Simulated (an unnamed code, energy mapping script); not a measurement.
## CrI2: exchange couplings from total energies

Aim: the exchange couplings of CrI2 from the energies of a few collinear orders, and the ordering temperature that they give.

Program: the unnamed code. Level of theory: PBE with U = 3.5 eV on Cr d, ortho-atomic projectors; plane waves, U on orthogonalised atomic orbitals unless named otherwise, collinear spin, no spin–orbit coupling. Results are calculated unless marked as measured.

## (1) Set-up

The structure is monoclinic, space group C2/m (No. 12). Conventional cell: a = 7.871 Å, b = 3.947 Å, c = 8.096 Å, α = 90.00°, β = 115.40°, γ = 90.00°. Nearest to Cr lie 6 I at 2.74 to 3.37 Å. Nearest to I lie 3 Cr at 2.74 to 3.37 Å. Farther neighbours and most contacts between anions are not listed.

The cell comes from a database of computed structures, and need not be the one that the compound takes in experiment.

The U corrects the self-interaction that lets semilocal functionals spread d and f electrons too far. Its value here is typed, not computed.

## (2) Which atoms carry moments

One run in the crystal's own cell, under PBE with U = 3.15 eV on Cr d, ortho-atomic projectors, shows which elements keep a moment. Transition or f elements with 0.3 μB or more enter the spin model; moments induced on other atoms do not.

Contents of input.yaml:

```yaml
crystal:
  lattice:
    - [3.935452, -1.973483, 0.0]
    - [3.935452, 1.973483, 0.0]
    - [-3.472495, 0.0, 7.313896]
  atoms:
    - { symbol: Cr, position: [0.0, 0.0, 0.0], spin: 3.0 }
    - { symbol: I, position: [0.276363, 0.276363, 0.776738] }
    - { symbol: I, position: [0.723637, 0.723637, 0.223262] }
magnetization:
  spin_polarized: true
kpoints:
  mp_grid: { grid: [8, 8, 4] }
hamiltonian:
  xc: pbe
  hubbard:
    sites: [{ species: Cr, l: d, u_eff: 3.15 }]
    projectors: ortho-atomic
scf:
  occupations: { method: fermi_dirac, width: 0.05 }
output:
  eigenvalues: true
```

On the command line:

```
dft run input.yaml --threads 4 --pin off --max-ram 8192MiB --backend cpu --events-out ev --progress --plain --runs-dir out
```

Numbers of over 12 decimals in the logs are rounded to 6 here.

Log:

```text
Engine: dft, aarch64-unknown-linux-gnu
Pseudopotentials: kind: paw
Pseudopotential: Cr, paw, valence charge 14, recommended cutoff 420 eV (normal), Cr.paw
Pseudopotential: I, paw, valence charge 17, recommended cutoff 420 eV (normal), I.paw
Functional definition: PBE
  parameter kappa = 0.804
  parameter beta = 0.066725
  exchange = pbe_x(kappa = kappa, mu = beta*pi^2/3)
  correlation = pbe_c(beta = beta)
Crystal: 3 atoms, lattice volume = 113.607 Å³
Basis set: ecut = 420 eV, 2221 PW (Γ)
Bands: 31, of which v1, the nominal top of the filled ones, is band 24 counted from 1 (23 counted from 0)
Symmetry: 4 space group operations
Space group: C2/m (ITA 12), of the structure as read, at distance tolerance 4.8e-5 Å
Magnetic group: BNS 12.58 (UNI 65), of the structure as read, at distance tolerance 4.8e-5 Å
k-points: 78 of 256
Non-local potential: Cr, projectors of the file, l = 0: 3, l = 1: 2, l = 2: 3, l = 3: 1
Non-local potential: I, projectors of the file, l = 0: 2, l = 1: 2, l = 2: 2, l = 3: 2
PAW form: soft (Blöchl's): semilocal exchange-correlation on the pseudo side does not see the compensation charge
PAW one-centre angular grid: Cr, 590 points (default); XC on 64 Gauss nodes
PAW one-centre angular grid: I, 590 points (default); XC on 64 Gauss nodes
Initial density: superposition of atomic densities (chi_scale 0.1, normalization cell, long waves kept (reshape's long-wave potential 0.13 eV rms))
Starting moments: Σ|m| = 3 μB on 1 of 3 sites
Initial wavefunctions: pseudopotential atomic-orbital guess
Functional: x = pbe(κ = 0.804, μ = 0.219515), c = pbe(β = 0.066725)
SCF iter   1: F=—  HF=-18403.026465 eV  |F-HF|=—  |Δ(HF+E_count)|=         —  Δρ=4.50e-2 (↑4.50e-2 ↓2.08e-2)  dr2=4.26e0  dr2_m=8.76e-1  M=4.000 μB ∫|m|=4.552 μB  β_m=1.00  ethr=3.10e-3  ⟨swp⟩=7.6  Hψ=22278  notcnv=0
preconditioner: auto → none  [metal: Δε(μ)=0.083 eV  Ē_g=8.473 eV  σ=0.050 eV  W_gap=0.34  n_scr=28 (ndim 8)  ℏωp=15.6 eV  f_vac=0.179  D(μ)=0.31/eV (n_scr^D=0)  sad-step TF]
SCF iter   2: F=—  HF=-18403.059523 eV  |F-HF|=—  |Δ(HF+E_count)|=   3.31e-2  Δρ=1.28e-2 (↑1.28e-2 ↓9.29e-3)  dr2=1.40e0  dr2_m=1.70e-2  M=4.000 μB ∫|m|=4.658 μB  β_m=1.00  ethr=3.10e-3  ⟨swp⟩=2.6  Hψ=8061  notcnv=0  defer=203
preconditioner: auto → Resta (q_TF=auto, 2.363 Å⁻¹)  ε∞=4.0  [insulator: Δε(μ)=0.317 eV  Ē_g=8.939 eV  σ=0.050 eV  W_gap=0.90  n_scr=28 (ndim 8)  ℏωp=15.6 eV  f_vac=0.176  D(μ)=0.04/eV (n_scr^D=0)  ε∞_Penn≈4.0]
spin=Collinear: Resta preconditioning applied to the charge; magnetization (m = ρ↑ − ρ↓) channel mixes plain (no charge-response kernel on spin).
[...]
iter 12 met the thresholds in force, and the SCF goes on: an eigenvalue changes by 0.54 meV, over its tolerance of 0.50 meV (output.eigenvalues, Limitations)
SCF iter  12: F=-18403.480843 eV  HF=-18403.480843 eV  |F-HF|=1.04e-7  |Δ(HF+E_count)|=   9.14e-7  Δρ=2.63e-6 (↑2.63e-6 ↓1.85e-6)  dr2=3.79e-8  dr2_m=9.52e-10  M=4.000 μB ∫|m|=4.491 μB  β_m=0.96  ethr=2.08e-10  ⟨swp⟩=7.3  Hψ=22000  notcnv=0
iter 13 met the thresholds in force, and the SCF goes on: an eigenvalue changes by 0.52 meV, over its tolerance of 0.50 meV (output.eigenvalues, Limitations)
SCF iter  13: F=-18403.480843 eV  HF=-18403.480843 eV  |F-HF|=3.43e-9  |Δ(HF+E_count)|=   1.19e-7  Δρ=2.30e-6 (↑2.30e-6 ↓8.16e-7)  dr2=1.03e-8  dr2_m=1.03e-9  M=4.000 μB ∫|m|=4.491 μB  β_m=1.00  ethr=7.89e-11  ⟨swp⟩=1.6  Hψ=14957  notcnv=0
Mixer restart at iter 13: flushing history
SCF iter  14: F=-18403.480843 eV  HF=-18403.480843 eV  |F-HF|=8.54e-8  |Δ(HF+E_count)|=   2.87e-8  Δρ=6.09e-6 (↑6.09e-6 ↓1.86e-6)  dr2=8.87e-8  dr2_m=5.04e-9  M=4.000 μB ∫|m|=4.491 μB  ethr=2.14e-11  ⟨swp⟩=1.4  Hψ=15284  notcnv=0
SCF 1 converged in 14 iterations: F = -18403.480843 eV  dr2 = 8.87e-8
[...]
SCF converged after 14 iterations
an eigenvalue changed by more than its tolerance at an iteration that met the thresholds in force, so the SCF went on 2 times, its first undamped step at iteration 13: the last check found none over its tolerance
Magnetization: 4.0000 μB (26.0000 up, 22.0000 down)
Absolute magnetization: 4.4924 μB (∫|ρ↑−ρ↓|, with the PAW one-centre terms)
Spin contamination: 0.1011 ħ² per cell (⟨S²⟩ above its minimum at these occupations)
Per-site moments (μB) at R_I (Å): [(3.758967, 1.132023), (-0.075629, 1.132023), (-0.075629, 1.132023)]
Free energy (F): -18403.480843 eV
Harris-Foulkes:  -18403.480843 eV  (|F-HF|=8.54e-8)
Internal energy: -18403.480842 eV  (E = F + TS)
E sigma→0 (E₀):  -18403.480843 eV
Entropy (-TS):   -0.000001 eV (-0.000 meV/atom)
Fermi energy:    5.677627 eV
--- Per-component energies (eV) ---
  E_band       = -1116.571498
  E_kinetic    = 718.120931
  E_local      = -7088.917685  (includes V_loc(G=0)·N_el)
  E_nonlocal   = -94.900772
  E_hartree    = 3433.498499
  E_xc         = -392.606658
  E_vxc        = -430.937385  (∫ρ·V_xc dr)
  E_hubbard    = 0.889695  (on-site DFT+U / exact-exchange correction)
  E_vhub       = -5.687245  (the Hubbard potential's part of the band-sum identity)
  E_paw        = -10833.689600  (= ΣΔE_a)
  E_vpaw       = -1081.261025  (= ΣTr[D̂ρ^β])
  E_aug_tail   = 0.000314  (compensation charges beyond the density's cutoff)
  E_ewald      = -4145.875565
  E_smearing   = -0.000001  (= −TS)
  E_closure    = 0.000000  (closes the sum)
  Σ components = -18403.480843   (vs F -18403.480843, Δ=0.00e0)
--- Band table (eV; the first three rows and the last of 156) ---
  k-point 0 ↑: bands = [... 20 lower, 3.0251, 3.3475, 4.1573, 4.2816, 4.3574, 5.1226, 6.8807, 8.6052, ... 3 higher]
  k-point 1 ↑: bands = [... 20 lower, 3.0276, 3.3429, 3.8047, 4.2668, 4.3054, 5.1687, 6.8934, 9.1034, ... 3 higher]
  k-point 2 ↑: bands = [... 20 lower, 3.0303, 3.3296, 3.4413, 4.2521, 4.2686, 5.2045, 6.9060, 9.2639, ... 3 higher]
  k-point 77 ↓: bands = [... 20 lower, 3.5502, 3.7486, 8.3619, 9.0023, 9.7796, 9.8367, 10.0899, 10.9852, ... 3 higher]
Occupation matrices written to <dir>
```

The job ended after 16 s (4 threads of Arm Neoverse V1, shared host; peak memory 0.77 GiB; 59 s of CPU time).

Spin moment in the sphere by atom:

| atom | spin moment in the sphere (μB) |
| --- | --- |
| Cr1 | 3.76 |
| I2 | -0.08 |
| I3 | -0.08 |

The run ends ferromagnetic; Cr carries the moments.

## (3) Seed run in the crystal's own cell

A corrected shell can settle in several orbital fillings. One parallel run, with an occupation width a fifth wider than the orders use, therefore is to supply the occupation matrices. All orders start from them.

input.yaml, as its differences from that of step 2:

```diff
@@ -16,6 +16,6 @@
   hubbard:
-    sites: [{ species: Cr, l: d, u_eff: 3.15 }]
+    sites: [{ species: Cr, l: d, u_eff: 3.5 }]
     projectors: ortho-atomic
 scf:
-  occupations: { method: fermi_dirac, width: 0.05 }
+  occupations: { method: fermi_dirac, width: 0.06 }
 output:
```

Log:

```text
[...]
Crystal: 3 atoms, lattice volume = 113.607 Å³
Basis set: ecut = 420 eV, 2221 PW (Γ)
Bands: 31, of which v1, the nominal top of the filled ones, is band 24 counted from 1 (23 counted from 0)
Symmetry: 4 space group operations
[...]
k-points: 78 of 256
[...]
Starting moments: Σ|m| = 3 μB on 1 of 3 sites
[...]
SCF iter   1: F=—  HF=-18402.867243 eV  |F-HF|=—  |Δ(HF+E_count)|=         —  Δρ=4.56e-2 (↑4.56e-2 ↓2.11e-2)  dr2=4.23e0  dr2_m=9.12e-1  M=4.000 μB ∫|m|=4.589 μB  β_m=1.00  ethr=3.10e-3  ⟨swp⟩=7.4  Hψ=22112  notcnv=0
[...]
SCF iter  12: F=-18403.382864 eV  HF=-18403.382863 eV  |F-HF|=8.63e-8  |Δ(HF+E_count)|=   6.99e-7  Δρ=2.03e-6 (↑2.03e-6 ↓1.78e-6)  dr2=2.62e-8  dr2_m=1.06e-10  M=4.000 μB ∫|m|=4.515 μB  ethr=2.08e-10  ⟨swp⟩=7.3  Hψ=22644  notcnv=0
SCF 1 converged in 12 iterations: F = -18403.382864 eV  dr2 = 2.62e-8
[...]
SCF converged after 12 iterations
Magnetization: 4.0000 μB (26.0000 up, 22.0000 down)
Absolute magnetization: 4.5162 μB (∫|ρ↑−ρ↓|, with the PAW one-centre terms)
[...]
Per-site moments (μB) at R_I (Å): [(3.771244, 1.132023), (-0.080096, 1.132023), (-0.080096, 1.132023)]
Free energy (F): -18403.382864 eV
[...]
Internal energy: -18403.382856 eV  (E = F + TS)
E sigma→0 (E₀):  -18403.382860 eV
Entropy (-TS):   -0.000007 eV (-0.002 meV/atom)
Fermi energy:    5.640872 eV
[...]
--- Band table (eV; the first three rows and the last of 156) ---
  k-point 0 ↑: bands = [... 20 lower, 2.9003, 3.2046, 4.1617, 4.2845, 4.3628, 5.0700, 6.8717, 8.6009, ... 3 higher]
  k-point 1 ↑: bands = [... 20 lower, 2.9043, 3.2139, 3.8009, 4.2698, 4.3105, 5.1166, 6.8844, 9.0990, ... 3 higher]
  k-point 2 ↑: bands = [... 20 lower, 2.9084, 3.3168, 3.3346, 4.2551, 4.2738, 5.1525, 6.8971, 9.2607, ... 3 higher]
  k-point 77 ↓: bands = [... 20 lower, 3.5767, 3.7479, 8.4845, 9.0999, 9.9084, 9.9885, 10.2195, 11.0230, ... 3 higher]
Occupation matrices written to <dir>
```

Elapsed: 11 s, on 4 threads; peak memory 0.76 GiB; 43 s of CPU time.

Read from the output:

```
final state                       : ferromagnetic
electrons in the corrected shells : 4.733 e
largest moment                    : 3.771 μB
```

## (4) Parallel start in cell A (6 atoms)

Each cell gets its own parallel run on the same mesh, so that most of the mesh error cancels in the differences.

Contents of input.yaml:

```yaml
crystal:
  lattice:
    - [-3.935452, 1.973483, 0.0]
    - [3.935452, 5.920449, 0.0]
    - [-0.462957, -1.973483, -7.313896]
  atoms:
    - { symbol: Cr, position: [0.5, 0.5, 0.0], spin: 3.0 }
    - { symbol: Cr, position: [0.0, 0.0, 0.0], spin: 3.0 }
    - { symbol: I, position: [0.4738245, 0.2498125, 0.223262] }
    - { symbol: I, position: [0.9738245, 0.7498125, 0.223262] }
    - { symbol: I, position: [0.5261755, 0.7501875, 0.776738] }
    - { symbol: I, position: [0.0261755, 0.2501875, 0.776738] }
magnetization:
  spin_polarized: true
kpoints:
  mp_grid: { grid: [6, 4, 4] }
hamiltonian:
  xc: pbe
  hubbard:
    sites:
      - { species: Cr, l: d, u_eff: 3.5 }
      - { site: 0, l: d, u_eff: 3.5, starting_ns: [{ spin: up, occupation_matrix: cr1_major }, { spin: down, occupation_matrix: cr1_minor }] }
      - { site: 1, l: d, u_eff: 3.5, starting_ns: [{ spin: up, occupation_matrix: cr1_major }, { spin: down, occupation_matrix: cr1_minor }] }
    projectors: ortho-atomic
    occupation_matrices:
      cr1_major:
        matrix:
          - [0.995, 0.001, 0.0, 0.0, 0.0]
          - [0.001, 0.99, 0.0, -0.004, 0.0]
          - [0.0, 0.0, 0.589, 0.0, 0.242]
          - [0.0, -0.004, 0.0, 0.992, 0.0]
          - [0.0, 0.0, 0.242, 0.0, 0.851]
      cr1_minor:
        matrix:
          - [0.03, -0.006, 0.0, 0.002, 0.0]
          - [-0.006, 0.043, 0.0, 0.012, 0.0]
          - [0.0, 0.0, 0.134, 0.0, -0.065]
          - [0.002, 0.012, 0.0, 0.043, 0.0]
          - [0.0, 0.0, -0.065, 0.0, 0.066]
scf:
  occupations: { method: fermi_dirac, width: 0.05 }
output:
  eigenvalues: true
  write_density: true
  write_potential: true
  elf: true
  volumetric_format: npy
```

Log:

```text
[...]
Crystal: 6 atoms, lattice volume = 227.215 Å³
Basis set: ecut = 420 eV, 4427 PW (Γ)
Bands: 62, of which v1, the nominal top of the filled ones, is band 48 counted from 1 (47 counted from 0)
Symmetry: 4 space group operations
[...]
k-points: 52 of 96
[...]
Starting moments: Σ|m| = 6 μB on 2 of 6 sites
[...]
SCF iter   1: F=—  HF=-36806.457579 eV  |F-HF|=—  |Δ(HF+E_count)|=         —  Δρ=3.89e-2 (↑3.89e-2 ↓2.23e-2)  dr2=5.39e0  dr2_m=1.53e0  M=8.000 μB ∫|m|=8.837 μB  β_m=1.00  ethr=3.10e-3  ⟨swp⟩=8.1  Hψ=27219  notcnv=0  defer=47
[...]
SCF iter  13: F=-36806.765763 eV  HF=-36806.765763 eV  |F-HF|=3.67e-8  |Δ(HF+E_count)|=   4.94e-7  Δρ=8.73e-7 (↑8.73e-7 ↓6.84e-7)  dr2=1.16e-8  dr2_m=1.25e-10  M=8.000 μB ∫|m|=9.030 μB  ethr=1.04e-10  ⟨swp⟩=13.1  Hψ=26068  notcnv=0
SCF 1 converged in 13 iterations: F = -36806.765763 eV  dr2 = 1.16e-8
[...]
SCF converged after 13 iterations
Magnetization: 8.0000 μB (52.0000 up, 44.0000 down)
Absolute magnetization: 9.0324 μB (∫|ρ↑−ρ↓|, with the PAW one-centre terms)
[...]
Per-site moments (μB) at R_I (Å): [(3.771258, 1.132023), (3.771258, 1.132023), (-0.080102, 1.132023), (-0.080102, 1.132023), (-0.080102, 1.132023), (-0.080102, 1.132023)]
Free energy (F): -36806.765763 eV
[...]
Internal energy: -36806.765761 eV  (E = F + TS)
E sigma→0 (E₀):  -36806.765762 eV
Entropy (-TS):   -0.000002 eV (-0.000 meV/atom)
Fermi energy:    5.655545 eV
[...]
--- Specified on-site occupations, and those of the state reported ---
  electrons in the specified blocks: 9.4660 specified, 9.4655 found
  site 1 (l=d) ↓: largest change of an orbital's occupation 0.0006; electrons 0.3160 specified, 0.3161 found; spectral distance 0.0005
[...]
site 0 (l=d) ↑: largest change of an orbital's occupation 0.0006; electrons 4.4170 specified, 4.4166 found; spectral distance 0.0007
[...]
--- Band table (eV; the first three rows and the last of 104) ---
  k-point 0 ↑: bands = [... 44 lower, 3.2047, 3.2256, 3.5844, 4.1617, 4.2845, 4.3628, 5.0333, 5.0700, ... 10 higher]
  k-point 1 ↑: bands = [... 44 lower, 3.2139, 3.2357, 3.5575, 3.8009, 4.2698, 4.3105, 4.9880, 5.1166, ... 10 higher]
  k-point 2 ↑: bands = [... 44 lower, 3.2519, 3.3168, 3.3346, 3.5343, 4.2551, 4.2738, 4.9411, 5.1526, ... 10 higher]
  k-point 51 ↓: bands = [... 44 lower, 8.4050, 8.8126, 9.0039, 9.1831, 9.4983, 9.5815, 9.7801, 9.8062, ... 10 higher]
Occupation matrices written to <dir>
```

The job ended after 37 s (4 threads; peak memory 1.5 GiB; 2.4 min of CPU time).

Spin moment in the sphere by atom:

| atom | spin moment in the sphere (μB) |
| --- | --- |
| Cr1 | 3.77 |
| Cr2 | 3.77 |
| I3 | -0.08 |
| I4 | -0.08 |
| I5 | -0.08 |
| I6 | -0.08 |

The run ends ferromagnetic.

Spin density in the bc plane at fractional x = 0.000, with atoms of Cr and I within 0.2 Å of it.

Values in e/Å³, 11 rows by 16 columns, each cell a mean:
```
1.9 0.4 0.1 0.0 0.0 0.0 0.0 0.0 0.0 0.0 0.0 0.0 0.0 0.1 0.6 2.0
0.1 0.0 0.0 0.0 0.0 0.0 0.0 0.0 0.0 0.0 0.0 0.0 0.0 0.0 0.1 0.2
0.0 0.0 0.0 0.0 0.0 0.0 0.0 0.0 0.0 0.0 0.0 0.0 0.0 0.0 0.0 0.0
0.0 0.0 0.0 0.0 0.0 0.0 0.0 0.0 0.0 0.0 0.0 0.0 0.0 0.0 0.0 0.0
0.0 0.0 0.0 0.0 0.0 0.0 0.0 0.0 0.0 0.0 0.0 0.0 0.0 0.0 0.0 0.0
0.0 0.0 0.0 0.0 0.0 0.0 0.0 0.0 0.0 0.0 0.0 0.0 0.0 0.0 0.0 0.0
0.0 0.0 0.0 0.0 0.0 0.0 0.0 0.0 0.0 0.0 0.0 0.0 0.0 0.0 0.0 0.0
0.0 0.0 0.0 0.0 0.0 0.0 0.0 0.0 0.0 0.0 0.0 0.0 0.0 0.0 0.0 0.0
0.0 0.0 0.0 0.0 0.0 0.0 0.0 0.0 0.0 0.0 0.0 0.0 0.0 0.0 0.0 0.0
0.4 0.3 0.1 0.0 0.0 0.0 0.0 0.0 0.0 0.0 0.0 0.0 0.0 0.0 0.0 0.1
3.6 1.3 0.2 0.0 0.0 0.0 0.0 0.0 0.0 0.0 0.0 0.0 0.0 0.1 0.3 1.9
```
Columns run along b (7.1 Å), rows up along c (7.6 Å). Atoms in or near the plane, at fractional coordinates: Cr at (0.00, 0.00), I at (0.75, 0.22), I at (0.25, 0.78).

ELF in the bc plane at fractional x = 0.000, with atoms of Cr and I within 0.2 Å of it. It is the smooth field of the valence electrons, not physical close to the nuclei.

Ten even steps from '_' (0.00) to '@' (0.93), each cell a mean:
```
@@**::::++******++::____..........::**@@
++::::**##****####++..__________..::==**
..--**##**++++**##**::__________......::
::**##**--::--**##**::__________........
==##**==::----**##**..____________..__..
++####++----++####==__________________..
++######****####**::__________________..
==##%%%%##%%%%##==..__________________..
::**##%%%%%%**==..______________________
__::==**++==::..________________________
______....__________________..::----..__
________________________..==**######**--
::____________________..==##%%%%%%%%%%**
--____________________--############%%##
--__________________..++####++==++**####
::__________________--####**::::--**##**
::........__________==####++::::--**##++
..........__________==####++====++##**::
====::....__________--####******##**--::
%%##==....__________::++**######**--::**
@@%%==..::::--::..____::==++++==::..++@@
```
Columns run along b (7.1 Å), rows up along c (7.6 Å). Atoms in or near the plane, at fractional coordinates: Cr at (0.00, 0.00), I at (0.75, 0.22), I at (0.25, 0.78).

(Part 1 of 3 ends here.)

[Logs and program files are shortened in this print: banners, set-up blocks, solver, clock and traceback lines can be left out without a mark of their own.]

[Logs are printed without paths, hosts, clocks, repeated set-up lines and the standing remarks that a program may print on its own settings, such as how far it seeks lower states.]

[Hosts, paths, dates, database ids (printed as entryN), source tags and the programs' standing remarks are cut or masked in the printed files.]

[Where a cell is said to come from a database of computed structures, the database is the Materials Project.]
